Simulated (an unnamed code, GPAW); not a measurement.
ZnSe (F-43m):

```xyz
2
Lattice="0.0000 2.8338 2.8338 2.8338 0.0000 2.8338 2.8338 2.8338 0.0000" Properties=species:S:1:pos:R:3 pbc="T T T"
Se    4.2507    4.2507    4.2507
Zn    0.0000    0.0000    0.0000
```

**Question.** How large are the leading components of χ(2) far below the gap, by density functional theory with PBE, without spin-orbit coupling?

**Answer.** By program:

```
component  GPAW, PBE, without local fields, mesh 10×10×10 (pm/V)  unnamed, PBE, with local fields (pm/V)
      xyz                                                   80.2                                   70.2
```

Sizes are given without sign. The space group F-43m has no centre of inversion. The columns differ in physics, since local fields as a rule lower χ(2), and sums over mesh points converge slowly, so differences of tens of per cent are common.

Wall times in the study that this comes from, which may hold more runs than are used here (PBE, ZnSe, 2 atoms), on shared hosts:

| program | run | k-mesh | cutoff | hardware | wall time |
| --- | --- | --- | --- | --- | --- |
| unnamed code | SCF and bands | 7×7×7 | 420 eV | 4 threads of Arm Neoverse V1 | 1.4 s |
| unnamed code | dielectric response | 7×7×7 | 420 eV | 4 threads of Arm Neoverse V1 | 2.2 min |

Each time is that of one step. Some steps read the files of earlier runs, which need not all be listed here.

[Logs are printed without paths, hosts, clocks, repeated set-up lines and the standing remarks that a program may print on its own settings, such as how far it seeks lower states.]
